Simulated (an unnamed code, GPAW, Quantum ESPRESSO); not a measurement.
# Angle-resolved view of monolayer T-SnS2, part 3 of 6

Wanted: the bands by layer, the work function or ionisation potential, and valence spectra of monolayer T-SnS2. Spin–orbit coupling is left out of the bands unless a step names it.

unnamed code, Quantum ESPRESSO 7.5 and GPAW 26.7.0; DFT, LDA, plane-wave PAW, default files, scalar-relativistic (the session's first sound run).

So far, gap on the k-mesh (eV): step 2 (the crystal that the slab is cut from) 1.23.

### 4. Bands by layer (continued)

Window up to 7.7 eV. Shell moments, by row:

| element | shell | occupied states an atom | centre of occupied part (eV) | rms width of occupied part (eV) | centre up to the window's top (eV) | rms width up to the window's top (eV) |
| --- | --- | --- | --- | --- | --- | --- |
| S | 3s | 1.776 | -10.55 | 3.014 | -9.034 | 5.474 |
| S | 3p | 4.524 | -2.236 | 2.365 | -0.7125 | 3.631 |
| Sn | 5s | 1.216 | -7.946 | 3.09 | -3.991 | 5.677 |
| Sn | 5p | 2.029 | -5.943 | 4.338 | 1.221 | 6.411 |
| Sn | 4d | 9.997 | -20.64 | 1.237 | -20.64 | 1.275 |

Table of broadened DOS, unweighted empty DOS by E, zero at the valence-band maximum; read off at these points:

| E (eV) | broadened DOS, unweighted empty DOS (states/eV/cell) |
| --- | --- |
| -0.93 | 0 |
| -0.73 | 0 |
| -0.53 | 0 |
| -0.33 | 0 |
| -0.03 | 0 |
| 0.17 | 0 |
| 0.37 | 0 |
| 0.57 | 4.2e-5 |
| 0.77 | 9.4e-4 |
| 0.97 | 0.0104 |
| 1.27 | 0.118 |
| 1.47 | 0.304 |
| 1.67 | 0.532 |
| 1.87 | 0.711 |
| 2.07 | 0.828 |
| 2.27 | 1.04 |
| 2.57 | 1.60 |
| 2.67 | 1.66 |
| 2.77 | 1.61 |
| 2.97 | 1.30 |
| 3.17 | 0.830 |
| 3.37 | 0.346 |
| 3.57 | 0.0959 |
| 3.87 | 0.0727 |
| 4.07 | 0.146 |
| 4.27 | 0.257 |
| 4.47 | 0.498 |
| 4.67 | 0.946 |
| 4.87 | 1.46 |
| 5.17 | 1.82 |
| 5.37 | 1.85 |
| 5.57 | 2.28 |
| 5.77 | 3.10 |
| 5.97 | 4.00 |
| 6.17 | 4.30 |
| 6.47 | 3.93 |
| 6.67 | 3.72 |
| 6.87 | 3.34 |
| 7.07 | 2.82 |

Recipe: projected DOS times atomic cross section and asymmetry factor (linear light, 54.7° from the polarisation), occupied states only, Fermi edge at 300 K, a Lorentzian width of 0.2 eV growing by 0.03 eV per eV of binding energy, and a resolution of 0.45 eV. Each atom is damped by exp[−depth/(λ cos θ)], θ = 45° from the normal, λ from the universal curve. Curves are cut 10 eV under the photon energy, above any shell that the free atom's threshold puts out of reach, or at the lower edge of the window: 10.1 eV at 21.2 eV, 22.8 eV at 40.8 eV, 22.8 eV at 150 eV, 22.8 eV at 1486.7 eV and 22.8 eV at 5950 eV. Matrix elements of the solid and inelastic losses aren't modelled, nor non-dipole terms, which matter above 3 keV.

Share of each shell in the spectrum's area (%), by photon energy:

| shell | 21.2 eV | 40.8 eV | 150 eV | 1486.7 eV | 5950 eV |
| --- | --- | --- | --- | --- | --- |
| S 3s | 0.0 | 5.9 | 18.9 | 8.1 | 16.5 |
| S 3p | 91.7 | 9.7 | 51.3 | 5.3 | 3.1 |
| Sn 5s | 0.1 | 0.4 | 1.9 | 1.7 | 7.4 |
| Sn 5p | 8.2 | 1.2 | 1.2 | 1.7 | 4.8 |
| Sn 4d | 0.0 | 82.9 | 26.7 | 83.2 | 68.1 |

Regions along c: top from 10.1 to 14.4 Å, middle from 8.4 to 9.6 Å.

States with weight above 0.08 nearest the zero at K of the zone, within the window kept, -7.2 to 6.1 eV (levels that the program groups as degenerate share a row):

| E (eV) | weight, total | weight, top | weight, middle |
| --- | --- | --- | --- |
| -3.86 | 2.00 | 0.54 | 0.50 |
| -3.47 | 1.00 | 0.33 | 0.07 |
| -0.80 | 2.00 | 0.68 | 0.26 |
| 2.66 | 1.00 | 0.34 | 0.21 |
| 6.01 | 2.00 | 0.53 | 0.65 |

States with weight above 0.08 nearest the zero at Γ of the zone, within the window kept, -7.2 to 6.1 eV (levels that the program groups as degenerate share a row):

| E (eV) | weight, total | weight, top | weight, middle |
| --- | --- | --- | --- |
| -5.13 | 1.00 | 0.31 | 0.29 |
| -1.09 | 1.00 | 0.32 | 0.13 |
| -0.51 | 2.00 | 0.64 | 0.24 |
| -0.07 | 2.00 | 0.69 | 0.19 |
| 2.57 | 1.00 | 0.22 | 0.21 |
| 3.78 | 1.00 | 0.22 | 0.21 |
| 5.44 | 2.00 | 0.37 | 0.78 |

States with weight above 0.08 nearest the zero at M of the zone, within the window kept, -7.2 to 6.1 eV (levels that the program groups as degenerate share a row):

| E (eV) | weight, total | weight, top | weight, middle |
| --- | --- | --- | --- |
| -7.03 | 1.00 | 0.20 | 0.32 |
| -4.72 | 1.00 | 0.29 | 0.18 |
| -2.40 | 1.00 | 0.25 | 0.22 |
| -2.26 | 1.00 | 0.32 | 0.21 |
| -0.64 | 1.00 | 0.31 | 0.16 |
| -0.30 | 1.00 | 0.38 | 0.05 |
| 1.47 | 1.00 | 0.28 | 0.24 |
| 4.62 | 1.00 | 0.27 | 0.15 |
| 6.05 | 1.00 | 0.29 | 0.23 |

The largest force component on a free atom is 0.110 eV/Å. The relaxation held a dispersion term that this run leaves out, so the two needn't agree; the term doesn't enter the levels.

### 5. Quantum ESPRESSO: self-consistent run

This step: DFT, LDA, plane waves, ultrasoft GBRV pseudopotentials, scalar-relativistic (Quantum ESPRESSO 7.5).

The main run's cell is run in Quantum ESPRESSO, with other potentials, to see which digits hang on the program.

File scf.in:

```
&control
  calculation = 'scf'
  prefix = 'pes'
  outdir = './tmp'
  pseudo_dir = './pp'
  tprnfor = .true.
/
&system
  ibrav = 0
  nat = 3
  ntyp = 2
  ecutwfc = 40.0
  ecutrho = 200.0
  occupations = 'smearing'
  nbnd = 21
  smearing = 'fd'
  degauss = 0.00147
/
&electrons
  conv_thr = 3e-09
  mixing_beta = 0.3
  electron_maxstep = 120
  mixing_mode = 'local-TF'
/
ATOMIC_SPECIES
S 32.0600 s_lda_v1.4.uspp.F.UPF
Sn 118.7100 sn_lda_v1.4.uspp.F.UPF
CELL_PARAMETERS angstrom
 3.585791720 0.000000000 -0.000000000
 -1.792895860 3.105386722 -0.000000000
 -0.000000000 -0.000000000 17.934000000
ATOMIC_POSITIONS crystal
S 0.333333333 0.666666667 0.581969593
Sn -0.000000000 -0.000000000 0.500000000
S 0.666666667 0.333333333 0.418030407
K_POINTS automatic
12 12 1 0 0 0
```

The run is started by

```sh
OMP_NUM_THREADS=1 mpirun -n 4 pw.x -nk 4 -in scf.in > scf.out
```

Numbers of over 12 decimals in the logs are rounded to 6 here.

Log:

```text
Program PWSCF v.7.5 starts

     This program is part of the open-source Quantum ESPRESSO suite
     for quantum simulation of materials; please cite
         "P. Giannozzi et al., J. Phys.:Condens. Matter 21 395502 (2009);
         "P. Giannozzi et al., J. Phys.:Condens. Matter 29 465901 (2017);
         "P. Giannozzi et al., J. Chem. Phys. 152 154105 (2020);
          URL
     in publications or presentations arising from this work. More details at

     Parallel version (MPI & OpenMP), running on       4 processor cores
     Number of MPI processes:                 4
     Threads/MPI process:                     1

     MPI processes distributed on     1 nodes
     23879 MiB available memory on the printing compute node when the environment starts

     Current dimensions of program PWSCF are:
     Max number of different atomic species (ntypx) = 10
     Max number of k-points (npk) =  40000
     Max angular momentum in pseudopotentials (lmaxx) =  4
     Message from routine setup:
     using ibrav=0 with symmetry is DISCOURAGED, use correct ibrav instead

     K-points division:     npool     =       4
     Subspace diagonalization in iterative solution of the eigenvalue problem:
     a serial algorithm will be used

     G-vector sticks info
     --------------------
     sticks:   dense  smooth     PW     G-vecs:    dense   smooth      PW
     Sum         637     511    151                64365    46127    7653

     Using Slab Decomposition

     bravais-lattice index     =            0
     lattice parameter (alat)  =       6.7762  a.u.
     unit-cell volume          =    1347.6419 (a.u.)^3
     number of atoms/cell      =            3
     number of atomic types    =            2
     number of electrons       =        26.00
     number of Kohn-Sham states=           21
     kinetic-energy cutoff     =      40.0000  Ry
     charge density cutoff     =     200.0000  Ry
     scf convergence threshold =      3.0E-09
     mixing beta               =       0.3000
     number of iterations used =            8  local-TF  mixing
     Exchange-correlation=  SLA  PZ   NOGX NOGC
                           (   1   1   0   0   0   0   0)

     celldm(1)=   6.776164  celldm(2)=   0.000000  celldm(3)=   0.000000
     celldm(4)=   0.000000  celldm(5)=   0.000000  celldm(6)=   0.000000

     crystal axes: (cart. coord. in units of alat)
               a(1) = (   1.000000   0.000000  -0.000000 )
               a(2) = (  -0.500000   0.866025  -0.000000 )
               a(3) = (  -0.000000  -0.000000   5.001406 )

     reciprocal axes: (cart. coord. in units 2 pi/alat)
               b(1) = (  1.000000  0.577350  0.000000 )
               b(2) = (  0.000000  1.154701  0.000000 )
               b(3) = (  0.000000  0.000000  0.199944 )

     PseudoPot. # 1 for S  read from file:
     ./pp/s_lda_v1.4.uspp.F.UPF
     Pseudo is Ultrasoft + core correction, Zval =  6.0
     Generated by new atomic code, or converted to UPF format
     Using radial grid of  907 points,  6 beta functions with:
                l(1) =   0
                l(2) =   0
                l(3) =   1
                l(4) =   1
                l(5) =   2
                l(6) =   2
     Q(r) pseudized with  8 coefficients,  rinner =    1.300   1.300   1.300
                                                       1.300   1.300

     PseudoPot. # 2 for Sn read from file:
     ./pp/sn_lda_v1.4.uspp.F.UPF
     Pseudo is Ultrasoft + core correction, Zval = 14.0
     Generated by new atomic code, or converted to UPF format
     Using radial grid of  891 points,  6 beta functions with:
                l(1) =   0
                l(2) =   0
                l(3) =   1
                l(4) =   1
                l(5) =   2
                l(6) =   2
     Q(r) pseudized with  8 coefficients,  rinner =    1.350   1.350   1.350
                                                       1.350   1.350

     atomic species   valence    mass     pseudopotential
     S                 6.00    32.06000     S ( 1.00)
     Sn               14.00   118.71000     Sn( 1.00)

     12 Sym. Ops., with inversion, found

   Cartesian axes

     site n.     atom                  positions (alat units)
         1        S      tau(   1) = (  -0.0000000   0.5773503   2.9106662  )
         2        Sn     tau(   2) = (   0.0000000  -0.0000000   2.5007030  )
         3        S      tau(   3) = (   0.5000000   0.2886751   2.0907398  )

     number of k points=    19  Fermi-Dirac smearing, width (Ry)=  0.0015
                       cart. coord. in units 2pi/alat
        k(    1) = (   0.0000000   0.0000000   0.0000000), wk =   0.0138889
        k(    2) = (   0.0000000   0.0962250   0.0000000), wk =   0.0833333
        k(    3) = (   0.0000000   0.1924501   0.0000000), wk =   0.0833333
        k(    4) = (   0.0000000   0.2886751   0.0000000), wk =   0.0833333
        k(    5) = (   0.0000000   0.3849002   0.0000000), wk =   0.0833333
        k(    6) = (   0.0000000   0.4811252   0.0000000), wk =   0.0833333
        k(    7) = (   0.0000000  -0.5773503   0.0000000), wk =   0.0416667
        k(    8) = (   0.0833333   0.1443376   0.0000000), wk =   0.0833333
        k(    9) = (   0.0833333   0.2405626   0.0000000), wk =   0.1666667
        k(   10) = (   0.0833333   0.3367877   0.0000000), wk =   0.1666667
        k(   11) = (   0.0833333   0.4330127   0.0000000), wk =   0.1666667
        k(   12) = (   0.0833333   0.5292377   0.0000000), wk =   0.1666667
        k(   13) = (   0.1666667   0.2886751   0.0000000), wk =   0.0833333
        k(   14) = (   0.1666667   0.3849002   0.0000000), wk =   0.1666667
        k(   15) = (   0.1666667   0.4811252   0.0000000), wk =   0.1666667
        k(   16) = (   0.1666667   0.5773503   0.0000000), wk =   0.0833333
        k(   17) = (   0.2500000   0.4330127   0.0000000), wk =   0.0833333
        k(   18) = (   0.2500000   0.5292377   0.0000000), wk =   0.1666667
        k(   19) = (   0.3333333   0.5773503   0.0000000), wk =   0.0277778

     Dense  grid:    64365 G-vectors     FFT dimensions: (  32,  32, 160)

     Smooth grid:    46127 G-vectors     FFT dimensions: (  27,  27, 144)

     Initial potential from superposition of free atoms

     starting charge      24.9999, renormalised to      26.0000

     negative rho (up, down):  1.648E-04 0.000E+00
     Starting wfcs are   17 randomized atomic wfcs +    4 random wfcs

[...]
Davidson diagonalization with overlap
     ethr =  3.02E-07,  avg # of iterations =  1.8

     negative rho (up, down):  1.657E-03 0.000E+00

     total energy              =    -207.15155020 Ry
     estimated scf accuracy    <       0.00003384 Ry

     iteration #  9     ecut=    40.00 Ry     beta= 0.30
     Davidson diagonalization with overlap
     ethr =  1.30E-07,  avg # of iterations =  6.5

     negative rho (up, down):  1.281E-03 0.000E+00

     total energy              =    -207.15154238 Ry
     estimated scf accuracy    <       0.00001726 Ry

     iteration # 10     ecut=    40.00 Ry     beta= 0.30
     Davidson diagonalization with overlap
     ethr =  6.64E-08,  avg # of iterations =  3.5

     negative rho (up, down):  1.662E-04 0.000E+00

     total energy              =    -207.15153288 Ry
     estimated scf accuracy    <       0.00000623 Ry

     iteration # 11     ecut=    40.00 Ry     beta= 0.30
     Davidson diagonalization with overlap
     ethr =  2.40E-08,  avg # of iterations =  8.1

     negative rho (up, down):  9.021E-05 0.000E+00

     total energy              =    -207.15153304 Ry
     estimated scf accuracy    <       0.00000068 Ry

     iteration # 12     ecut=    40.00 Ry     beta= 0.30
     Davidson diagonalization with overlap
     ethr =  2.63E-09,  avg # of iterations =  5.0

     negative rho (up, down):  4.663E-05 0.000E+00

     total energy              =    -207.15153345 Ry
     estimated scf accuracy    <       0.00000018 Ry

     iteration # 13     ecut=    40.00 Ry     beta= 0.30
     Davidson diagonalization with overlap
     ethr =  6.80E-10,  avg # of iterations =  2.1

     negative rho (up, down):  4.790E-05 0.000E+00

     total energy              =    -207.15153346 Ry
     estimated scf accuracy    <       0.00000005 Ry

     iteration # 14     ecut=    40.00 Ry     beta= 0.30
     Davidson diagonalization with overlap
     ethr =  1.77E-10,  avg # of iterations =  2.8

     negative rho (up, down):  4.648E-05 0.000E+00

     End of self-consistent calculation

          k = 0.0000 0.0000 0.0000 (  5781 PWs)   bands (ev):

   -23.1744 -23.1744 -23.1128 -23.0825 -23.0825 -16.2935 -14.3401  -7.5493
    -3.4914  -2.9090  -2.9090  -2.4748  -2.4748   0.1583   1.3787   3.0286
     3.0286   3.9458   4.0757   4.9490   6.1938

          k = 0.0000 0.0962 0.0000 (  5723 PWs)   bands (ev):

   -23.1796 -23.1691 -23.1088 -23.0864 -23.0823 -16.2096 -14.2740  -7.5557
    -3.5740  -3.4200  -3.1527  -2.8233  -2.4100   0.4885   1.8170   2.8544
     3.2187   4.1181   4.1539   5.1054   6.0559

          k = 0.0000 0.1925 0.0000 (  5728 PWs)   bands (ev):

   -23.1954 -23.1558 -23.1013 -23.0920 -23.0807 -15.9613 -14.0898  -7.6315
    -4.6995  -3.6112  -3.6000  -3.3265  -2.4041   0.6803   2.2476   3.2571
     3.6625   4.2650   4.5913   5.4044   5.6208

          k = 0.0000 0.2887 0.0000 (  5764 PWs)   bands (ev):

   -23.2194 -23.1415 -23.1111 -23.0773 -23.0744 -15.5621 -13.8339  -7.9537
    -5.7129  -4.3187  -4.0815  -3.1829  -2.4857   0.2098   2.4885   3.7080
     4.0679   4.5426   5.1373   5.2866   5.9798

          k = 0.0000 0.3849 0.0000 (  5754 PWs)   bands (ev):

   -23.2447 -23.1332 -23.1221 -23.0619 -23.0598 -15.0468 -13.5965  -8.5920
    -6.4305  -4.6859  -4.4691  -3.0676  -2.5928  -0.3773   2.4487   3.5953
     4.2423   4.5604   5.3884   6.0279   6.5487

          k = 0.0000 0.4811 0.0000 (  5784 PWs)   bands (ev):

   -23.2636 -23.1306 -23.1297 -23.0492 -23.0469 -14.5031 -13.5089  -9.2051
    -6.9332  -4.7202  -4.7109  -3.0347  -2.6756  -0.7956   2.2961   3.5078
     4.0985   4.2581   6.2037   6.8631   7.4158

          k = 0.0000-0.5774 0.0000 (  5786 PWs)   bands (ev):

   -23.2706 -23.1324 -23.1301 -23.0440 -23.0422 -14.1965 -13.5655  -9.4461
    -7.1292  -4.8069  -4.6669  -3.0462  -2.7061  -0.9417   2.2262   3.6400
     3.7356   4.2474   7.0962   7.2845   7.5960

          k = 0.0833 0.1443 0.0000 (  5731 PWs)   bands (ev):

   -23.1888 -23.1614 -23.1013 -23.0929 -23.0812 -16.0434 -14.1487  -7.5952
    -4.1719  -4.0226  -3.3736  -2.8326  -2.6421   0.7551   2.3709   2.7714
     3.5682   4.2992   4.4190   5.3808   5.6785

          k = 0.0833 0.2406 0.0000 (  5741 PWs)   bands (ev):

[...]
3.7642   4.6220   4.9275   5.3317   5.8314

          k = 0.0833 0.3368 0.0000 (  5755 PWs)   bands (ev):

[...]
3.9843   4.6899   5.2958   5.7362   6.2659

          k = 0.0833 0.4330 0.0000 (  5767 PWs)   bands (ev):

[...]
4.0749   4.4436   5.8633   6.5188   7.0093

          k = 0.0833 0.5292 0.0000 (  5772 PWs)   bands (ev):

[...]
3.9487   4.0919   6.7485   7.3559   7.7068

          k = 0.1667 0.2887 0.0000 (  5755 PWs)   bands (ev):

[...]
3.9096   4.8240   5.2971   5.6959   5.8847

          k = 0.1667 0.3849 0.0000 (  5748 PWs)   bands (ev):

[...]
4.2927   4.7906   5.6810   6.2128   6.3646

          k = 0.1667 0.4811 0.0000 (  5773 PWs)   bands (ev):

[...]
4.2915   4.5327   6.4433   7.0807   7.1610

          k = 0.1667 0.5774 0.0000 (  5762 PWs)   bands (ev):

   -23.2473 -23.1529 -23.1180 -23.0578 -23.0446 -14.0102 -13.5054  -9.5221
    -6.8626  -5.7159  -4.9670  -3.2752  -3.0020  -0.0922   3.3280   3.6808
     4.1417   4.3865   7.1876   7.2609   7.6765

          k = 0.2500 0.4330 0.0000 (  5733 PWs)   bands (ev):

   -23.2299 -23.1635 -23.1065 -23.0789 -23.0427 -14.3397 -13.4071  -9.2319
    -6.5861  -5.8734  -4.9413  -3.6147  -2.8381   0.3361   3.1430   3.9457
     4.6888   5.5553   5.6149   6.4632   6.9460

          k = 0.2500 0.5292 0.0000 (  5757 PWs)   bands (ev):

   -23.2252 -23.1745 -23.1026 -23.0731 -23.0460 -13.9044 -13.4570  -9.5796
    -6.5742  -6.1011  -5.4054  -3.4123  -2.9992   0.2235   3.3983   3.7569
     4.8767   5.3862   6.6783   7.0000   7.0882

          k = 0.3333 0.5774 0.0000 (  5769 PWs)   bands (ev):

   -23.2006 -23.2006 -23.0859 -23.0859 -23.0487 -13.6023 -13.6023  -9.7007
    -6.2708  -6.2708  -5.8849  -3.2031  -3.2031   0.2477   3.6081   3.6081
     5.2406   6.1221   6.7633   6.7633   6.9213

     the Fermi energy is    -1.8987 ev

!    total energy              =    -207.15153347 Ry
     estimated scf accuracy    <          9.0E-10 Ry
     smearing contrib. (-TS)   =      -0.00000000 Ry
     internal energy E=F+TS    =    -207.15153347 Ry

     The total energy is F=E-TS. E is the sum of the following terms:
     one-electron contribution =    -792.00275625 Ry
     hartree contribution      =     402.65725484 Ry
     xc contribution           =     -59.33945063 Ry
     ewald contribution        =     241.53341856 Ry

     convergence has been achieved in  14 iterations

     negative rho (up, down):  4.648E-05 0.000E+00

     Forces acting on atoms (cartesian axes, Ry/au):

     atom    1 type  1   force =     0.00000000    0.00000000    0.00468115
     atom    2 type  2   force =     0.00000000   -0.00000000    0.00000000
     atom    3 type  1   force =     0.00000000    0.00000000   -0.00468115

     Total force =     0.006620     Total SCF correction =     0.000016

     XML data file, charge density, pseudopotentials, collected wavefunctions

     Called by init_run:

     Called by electrons:

     Called by c_bands:

     Called by *egterg:

     Called by h_psi:

     General routines

     Parallel routines

=------------------------------------------------------------------------------=
   JOB DONE.
=------------------------------------------------------------------------------=
```

Numbers from this step:

```
free energy       : -2818.4402 eV
Fermi energy      : -1.899 eV
gap on the k-mesh : 1.462 eV
```

(Continued in part 4 of 6.)

[Logs are printed without paths, hosts, clocks, repeated set-up lines and the standing remarks that a program may print on its own settings, such as how far it seeks lower states.]

[Hosts, paths, dates, database ids (printed as entryN), source tags and the programs' standing remarks are cut or masked in the printed files.]

[Maps of the electrostatic potential energy from the unnamed code leave out the sawtooth potential of an applied field or a dipole correction, so their vacuum need not be flat; work functions include it.]
